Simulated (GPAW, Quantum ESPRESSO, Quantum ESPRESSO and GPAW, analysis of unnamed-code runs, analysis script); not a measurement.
# Do two programs agree on V_O in SnO2 (P4_2/mnm)? (Quantum ESPRESSO and GPAW)

Aim: the levels of V_O in SnO2 (P4_2/mnm) from two independent programs, on the same model: a cell of 36 host atoms with 1 O taken out. One script applies the same correction to both.

Program: Quantum ESPRESSO and GPAW. Level of theory: two programs on one cell. Results are calculated unless marked as measured.

## (1) The starting structure

The cell holds 35 atoms: 12 Sn and 23 O. Its edges and angles: a = 6.749 Å, b = 6.749 Å, c = 9.642 Å, α = 90.0°, β = 90.0°, γ = 90.0°. It derives from SnO2 (space group P4_2/mnm). Nearest the centre at fractional (0.500, 0.694, 0.500): Sn14 at 2.07 Å, Sn27 at 2.07 Å, Sn16 at 2.07 Å, O18 at 2.61 Å, O32 at 2.93 Å, O23 at 2.93 Å, O20 at 2.93 Å, O35 at 2.93 Å.

Structure file:

```
CELL_PARAMETERS angstrom
4.77255 4.77255 0.00000
-4.77255 4.77255 0.00000
0.00000 0.00000 9.64163
ATOMIC_POSITIONS crystal
Sn 0.00000 0.50000 0.16667
Sn 0.50000 0.00000 0.16667
Sn 0.00000 0.00000 0.00000
Sn 0.50000 0.50000 0.00000
O 0.00000 0.80630 0.16667
O 0.50000 0.30630 0.16667
O 0.00000 0.19370 0.16667
O 0.50000 0.69370 0.16667
O 0.30630 0.00000 0.00000
O 0.80630 0.50000 0.00000
O 0.19370 0.50000 0.00000
O 0.69370 0.00000 0.00000
Sn 0.00000 0.50000 0.50000
Sn 0.50000 0.00000 0.50000
Sn 0.00000 0.00000 0.33333
Sn 0.50000 0.50000 0.33333
O 0.00000 0.80630 0.50000
O 0.50000 0.30630 0.50000
O 0.00000 0.19370 0.50000
O 0.30630 0.00000 0.33333
O 0.80630 0.50000 0.33333
O 0.19370 0.50000 0.33333
O 0.69370 0.00000 0.33333
Sn 0.00000 0.50000 0.83333
Sn 0.50000 0.00000 0.83333
Sn 0.00000 0.00000 0.66667
Sn 0.50000 0.50000 0.66667
O 0.00000 0.80630 0.83333
O 0.50000 0.30630 0.83333
O 0.00000 0.19370 0.83333
O 0.50000 0.69370 0.83333
O 0.30630 0.00000 0.66667
O 0.80630 0.50000 0.66667
O 0.19370 0.50000 0.66667
O 0.69370 0.00000 0.66667
```

The host's dielectric constants go in as inputs: (4.58, 4.58, 4.84) along x, y and z for the electrons alone, (13.34, 13.34, 10.15) along x, y and z with the ions, from a response run on this crystal (DFPT, PBEsol, ph.x of Quantum ESPRESSO) at that run's own cell.

The cell's shortest repeat is 6.7 Å.

## (2) Quantum ESPRESSO: the charge states

Each charge needs its own total energy at its own relaxed structure. The first state starts from small random displacements of the atoms near the defect, and the others from the structure of a charge already relaxed. A uniform background keeps charged cells neutral.

Method: Quantum ESPRESSO plane-wave DFT, PBEsol, GBRV 1.5 PBEsol potentials. One state in full; the table below says how the others differ.

Input file pw.in:

```
&CONTROL
  calculation = 'relax'
  prefix = 'pwscf'
  outdir = './tmp'
  pseudo_dir = './pseudo'
  tprnfor = .true.
  disk_io = 'low'
  nstep = 70
  forc_conv_thr = 0.00097
  etot_conv_thr = 0.0001
/
&SYSTEM
  ibrav = 0
  nat = 35
  ntyp = 2
  ecutwfc = 40
  ecutrho = 324
  nbnd = 156
  occupations = 'fixed'
  tot_charge = 2
  nosym = .true.
/
&ELECTRONS
  conv_thr = 4d-08
  electron_maxstep = 100
  mixing_beta = 0.5
/
&IONS
  ion_dynamics = 'bfgs'
/
ATOMIC_SPECIES
Sn   118.7100 sn_pbesol_v1.4.uspp.F.UPF
O     15.9990 o_pbesol_v1.2.uspp.F.UPF
CELL_PARAMETERS angstrom
   4.7725549176    4.7725549176    0.0000000000
  -4.7725549176    4.7725549176    0.0000000000
   0.0000000000    0.0000000000    9.6416253861
ATOMIC_POSITIONS crystal
Sn     0.0000000001    0.5000000000    0.1666666667
Sn     0.5000000000    0.0000000000    0.1666666667
[... 11 atom lines left out ...]
Sn     0.4959531700   -0.0061481744    0.5005866744
[... 1 atom line left out ...]
Sn     0.4926193101    0.4995833895    0.3329968099
[... 1 atom line left out ...]
O      0.4930575427    0.3084415026    0.5010152567
[... 1 atom line left out ...]
O      0.3115984179    0.0031371469    0.3304484128
O      0.8057175432    0.4983700113    0.3282911370
O      0.1940391650    0.4990316465    0.3281975261
O      0.6863410750    0.0005239908    0.3328493330
[... 3 atom lines left out ...]
Sn     0.5041768217    0.4938817832    0.6666868356
[... 4 atom lines left out ...]
O      0.2999888698    0.0023153385    0.6688429350
O      0.8068525178    0.5073741050    0.6669786162
O      0.1993388188    0.4991993551    0.6699813690
O      0.6889617401   -0.0053636630    0.6680089569
K_POINTS crystal
1
0.25 0.25 0.25 1.0
```

Input file pp_potential.in:

```
&INPUTPP
  prefix = 'pwscf'
  outdir = './tmp'
  filplot = 'potential.dat'
  plot_num = 11
/
&PLOT
  nfile = 1
  filepp(1) = 'potential.dat'
  iflag = 3
  output_format = 6
  fileout = 'potential.cube'
/
```

Launch:

```console
$ OMP_NUM_THREADS=1 mpirun -n 8 pw.x -in pw.in > pw.out
$ OMP_NUM_THREADS=1 mpirun -n 8 pp.x -in pp_potential.in > pp_potential.out
```

What it wrote:

```text
[shortened: banners, details of potentials and solvers, and blank lines are left out]
     one sub-group per band group will be used
     scalapack distributed-memory algorithm (size of sub-group:  2*  2 procs)
     bravais-lattice index     =            0
     lattice parameter (alat)  =      12.7545  a.u.
     unit-cell volume          =    2964.0035 (a.u.)^3
     number of atoms/cell      =           35
     number of atomic types    =            2
     number of electrons       =       304.00
     number of Kohn-Sham states=          156
     kinetic-energy cutoff     =      40.0000  Ry
     charge density cutoff     =     324.0000  Ry
     scf convergence threshold =      4.0E-08
     mixing beta               =       0.5000
     number of iterations used =            8  plain     mixing
     energy convergence thresh.=      1.0E-04
     force convergence thresh. =      9.7E-04
     Exchange-correlation= SLA  PW   PSX  PSC
                           (   1   4  10   8   0   0   0)
[...]
total energy              =   -2650.55228459 Ry
     estimated scf accuracy    <          4.4E-10 Ry
     iteration #  8     ecut=    40.00 Ry     beta= 0.50
[...]
k = 0.0000 0.3536 0.1750 ( 12665 PWs)   bands (ev):
   -12.5776 -12.2631 -12.1858 -12.0979 -12.0789 -12.0206 -11.7858 -11.7235
[...]
highest occupied, lowest unoccupied level (ev):     8.6441   10.7336
!    total energy              =   -2650.55228459 Ry
     estimated scf accuracy    <          1.3E-10 Ry
[...]
convergence has been achieved in   8 iterations
     Forces acting on atoms (cartesian axes, Ry/au):
     atom    1 type  1   force =    -0.00024844    0.00005979    0.00005824
[...]
Total force =     0.002909     Total SCF correction =     0.000052
[...]
bfgs converged in  20 scf cycles and  19 bfgs steps
[...]
End of BFGS Geometry Optimization
     Final energy             =   -2650.5522845931 Ry
[...]
ATOMIC_POSITIONS (crystal)
Sn              -0.0007216949        0.5031951714        0.1655426158
[...]
JOB DONE.
```

Wall time 5.8 min (8 MPI ranks of Arm Neoverse V2, shared host); peak memory 1.7 GiB; 47 min of CPU time.

The runs, on 8 MPI ranks of Arm Neoverse V2, shared host:

```
charge  moment held (μB)                k-points  occupations    outcome  force calls  largest force component (eV/Å)     time
    +2           no spin  one point at (¼, ¼, ¼)        fixed  converged           20                           0.025  5.8 min
     0           no spin  one point at (¼, ¼, ¼)        fixed  converged           17                           0.021  5.1 min
    +1                 1  one point at (¼, ¼, ¼)        fixed  converged           11                           0.023  5.8 min
```

## (3) GPAW: the charge states

Each charge needs its own total energy at its own relaxed structure. GPAW starts from the structures that Quantum ESPRESSO relaxed in the same cell. A uniform background keeps charged cells neutral.

Method: GPAW plane-wave PAW DFT, PBEsol. One state in full; the table below says how the others differ.

Input file run.py:

```python
import numpy as np
from ase.io import read, write
from ase.parallel import parprint, world
from gpaw import GPAW, PW
from gpaw import setup_paths
from ase.optimize import BFGS

setup_paths.insert(0, '.')
atoms = read('POSCAR')
calc = GPAW(mode=PW(550),
            xc='PBEsol',
            kpts=[[0.25, 0.25, 0.25]],
            charge=2,
            occupations={'name': 'fermi-dirac', 'width': 0.001},
            nbands=160,
            convergence={'density': 1e-05, 'forces': 0.001},
            maxiter=150,
            symmetry='off',
            txt='gpaw.txt')
atoms.calc = calc
opt = BFGS(atoms, trajectory='relax.traj', logfile='-')
done = opt.run(fmax=0.025, steps=80)
parprint('Converged:', done)
energy = atoms.get_potential_energy()
forces = atoms.get_forces()
parprint(f'Energy: {energy:.6f} eV, largest force {np.linalg.norm(forces, axis=1).max():.4f} eV/A')
calc.write('gs.gpw')
write('final.xyz', atoms)
for s in range(calc.get_number_of_spins()):
    parprint('Levels (eV), spin', s, calc.get_eigenvalues(kpt=0, spin=s)[-16:].round(3))
field = calc.get_electrostatic_potential()
if world.rank == 0:
    np.save('potential.npy', field)
field = calc.get_pseudo_density()
if world.rank == 0:
    np.save('density.npy', field)
```

Input file POSCAR:

```
Sn O  Sn O  Sn O 
 1.0000000000000000
     4.7725549176698765    4.7725549176698765    0.0000000000000000
    -4.7725549176698765    4.7725549176698765    0.0000000000000000
     0.0000000000000000    0.0000000000000000    9.6416253867958535
 Sn  O   Sn  O   Sn  O  
   4   8   4   7   4   8
Direct
 -0.0007216948734990  0.5031951713718659  0.1655426157859996
  0.4989030658954972 -0.0111354189604444  0.1652348121881081
[... 11 atom lines left out ...]
  0.5000405870416402  0.0398055476598061  0.4998090182631251
[... 1 atom line left out ...]
  0.4993156399959873  0.4837587786888010  0.3160534548596854
[... 1 atom line left out ...]
  0.5024490140423575  0.3425859446853705  0.4996497714202512
[... 1 atom line left out ...]
  0.3103123290725133 -0.0023154938706949  0.3387168686500387
  0.7999577567942020  0.5125468871674972  0.3348843425933261
  0.1982850359694845  0.5047301510957913  0.3352734019271000
  0.6880494702525196 -0.0097611447535062  0.3387438318945408
[... 3 atom lines left out ...]
  0.4993872703408385  0.4841253790932221  0.6832412495220346
[... 4 atom lines left out ...]
  0.3102799610769612 -0.0016668897924001  0.6609422294265875
  0.8001472417319530  0.5121102918401111  0.6645488144394852
  0.1982884706770392  0.5047934885171037  0.6644460706169455
  0.6880598363314683 -0.0085655024531042  0.6609607643442698
```

Launch:

```console
$ gpaw-setup -f PBEsol O Sn
$ OMP_NUM_THREADS=1 mpirun -n 8 gpaw python run.py > stdout
```

What it wrote:

```text
[shortened: banners, details of potentials and solvers, and blank lines are left out]
Input parameters:
  mode=PW(ecut=550.0),
  charge=2,
  convergence={'density': 1e-05, 'forces': 0.001},
  kpts=KPoints(kpts=array([[0.25, 0.25, 0.25]])),
  maxiter=150,
  nbands=160,
  occupations=Occupations(name='fermi-dirac', width=0.001),
  symmetry=Symmetry(point_group=False, time_reversal=False),
  xc=XC(name='PBEsol')
Atoms  # Å, Bohr magnetons
|    | symbol |         x |         y |         z |    initial magnetic moments |
|  0 |     Sn | -2.404971 |  2.398082 |  1.596100 | ( 0.0000,  0.0000,  0.0000) |
[...]
Unit cell  # Å
| periodic |         x |        y |        z |  lengths |    angles |
|      yes |  4.772555 | 4.772555 | 0.000000 | 6.749412 | 90.000000 |
|      yes | -4.772555 | 4.772555 | 0.000000 | 6.749412 | 90.000000 |
|      yes |  0.000000 | 0.000000 | 9.641625 | 9.641625 | 90.000000 |
Number of symmetries: 1
[...]
Free energy:    -247.215971
  Extrapolated:   -247.215971
[...]
Fermi level: 5.467
[...]
| band index |      eig [eV] | occ [0-2] |
[...]
Gap: 2.101 eV
[...]
Forces  # eV/Ang
|        x |        y |        z |
[...]
SCF iterations
|iter     | |      energy | eigst |  dens |force |
[...]
Converged in 9 steps
[...]
Energy contributions relative to reference atoms: (reference = -2062012.079685)
Energy contributions:
  Kinetic:         258.518114
  Coulomb:        -254.256430
  Zero:             -1.576801
  External:          0.000000
  Xc:             -249.901214
  Entropy:          -0.000000
[...]
Free energy:    -247.216332
  Extrapolated:   -247.216332
[...]
Fermi level: 5.467
[...]
| band index |      eig [eV] | occ [0-2] |
|          0 |       -15.926 |     2.000 |
[...]
Gap: 2.104 eV
[...]
Forces  # eV/Ang
|        x |        y |        z |
|  0.00395 | -0.00285 | -0.00426 |  # Sn   0
[key lines of the parts left out:]
dipole moment: (-15.092753, 209.643528, 180.553565)  # |e|*Ang
```

The runs, on 8 MPI ranks of Arm Neoverse V2, shared host:

```
charge  moment held (μB)                k-points    occupations    outcome  force calls  largest force component (eV/Å)
    +2           no spin  one point at (¼, ¼, ¼)  0.001 eV wide  converged            8                           0.020
     0           no spin  one point at (¼, ¼, ¼)  0.001 eV wide  converged            8                           0.013
    +1                 1  one point at (¼, ¼, ¼)  0.001 eV wide  converged            5                           0.019
```

## (4) Corrections

A charged cell interacts with its periodic copies and the background. The energy of a point charge, screened by the host's static dielectric constant, removes the leading part. The potential at far atoms (Gaussian weight of 0.7 Å), less the host's and less the model's, gives a shift, which enters times the charge. Each program has its own host run, band edges and elemental references.

Quantum ESPRESSO, by state, in eV:

```
charge  moment (μB)  energy over the host, electrons at the valence top  point-charge term  shift at far sites  its spread  correction
    +2            0                                             438.071              0.801              -0.212       0.304       0.377
     0            0                                             440.569              0.000              -0.137       0.045       0.000
    +1            1                                             439.443              0.200              -0.179       0.147       0.021
```

GPAW, by state, in eV:

```
charge  moment (μB)  energy over the host, electrons at the valence top  point-charge term  shift at far sites  its spread  correction
    +2            0                                               6.773              0.801              -0.184       0.317       0.432
     0            0                                               9.393              0.000              -0.109       0.040       0.000
    +1            1                                               8.200              0.200              -0.149       0.154       0.051
```

## (5) Side by side

Gap and levels in eV, each from its own valence top; in brackets without the correction:

```
         program    gap        (+2/+1)         (+1/0)
Quantum ESPRESSO  0.905  1.018 (1.373)  1.104 (1.126)
            GPAW  0.919  1.046 (1.427)  1.142 (1.194)
```

Formation energies in eV, Fermi level at the valence top, the exchanged atoms taken from or given to their elements:

```
charge  Quantum ESPRESSO   GPAW  difference
    +2             1.997  1.975      -0.022
    +1             3.015  3.020       0.005
     0             4.119  4.163       0.044
```

## (6) What came out

```yaml
difference_in_the_gap: 0.014 eV
largest_difference_in_a_level: 0.038 eV
largest_difference_in_a_formation_energy: 0.044 eV
```

The corrected levels differ by at most 0.038 eV, at (+1/0), the gaps by 0.014 eV and the formation energies by 0.044 eV. Quantum ESPRESSO gives no stable level inside the gap between charges 0 and +2 (the lowest state changes at (+2/+1) 1.02 and (+1/0) 1.10 eV), in a gap of 0.90 eV. GPAW gives no stable level inside the gap between charges 0 and +2 (the lowest state changes at (+2/+1) 1.05 and (+1/0) 1.14 eV), in a gap of 0.92 eV. From the first structures the second relaxations gained at most 0.003 eV. The remarks that follow take the numbers of Quantum ESPRESSO. Of the steps between neighbouring charges, (+2/+1) (1.02 eV) and (+1/0) (1.10 eV) lie outside the gap. Where such a step puts a carrier into a host band, it costs more at these k-points than at the band edge (no band-filling term is applied), and its value means little; where the carrier stays bound, the too small gap or a large relaxation puts the step outside. At charge 0 the highest filled level, taken at these k-points, reaches the height of the host's conduction bottom or passes it, so a bound state there is at best a resonance with the band. The potential shift scatters over the far sites; times the charge that is up to 0.61 eV, a measure of how far the corrections hold. Under Sn-rich conditions the lowest formation energy of the charges run is negative for Fermi levels from 0.00 to 0.32 eV. The elemental reference is the O2 molecule, taken at 0 K, with no correction of the binding and no zero-point energy. Core time for the states listed: 2.2 h with Quantum ESPRESSO, the first from displaced ideal sites and the others chained to it, on shared hosts. Agreement tests the programs, not the model: both share the functional, the cell, the sampling and the correction. Limits: one k-point off the zone centre stands for the whole zone; periodic copies of the defect are only 6.7 Å apart; the host was not tested for a distortion of lower energy; PBEsol makes the gap too small and tends to spread out bound carriers; spin–orbit coupling, which can matter with heavy atoms, is left out.

[Logs are printed without paths, hosts, clocks, repeated set-up lines and the standing remarks that a program may print on its own settings, such as how far it seeks lower states.]

[Hosts, paths, dates, database ids (printed as entryN), source tags and the programs' standing remarks are cut or masked in the printed files.]

[Where a table of states has a column of steps, it counts the stored structures, which are thinned; the runs took as many ionic steps or more.]

[For some hosts the program warned that the k-mesh of the response run may be too coarse for force constants and the static dielectric constant; such warnings are not shown here.]

[This study's Quantum ESPRESSO runs used version 7.5.]
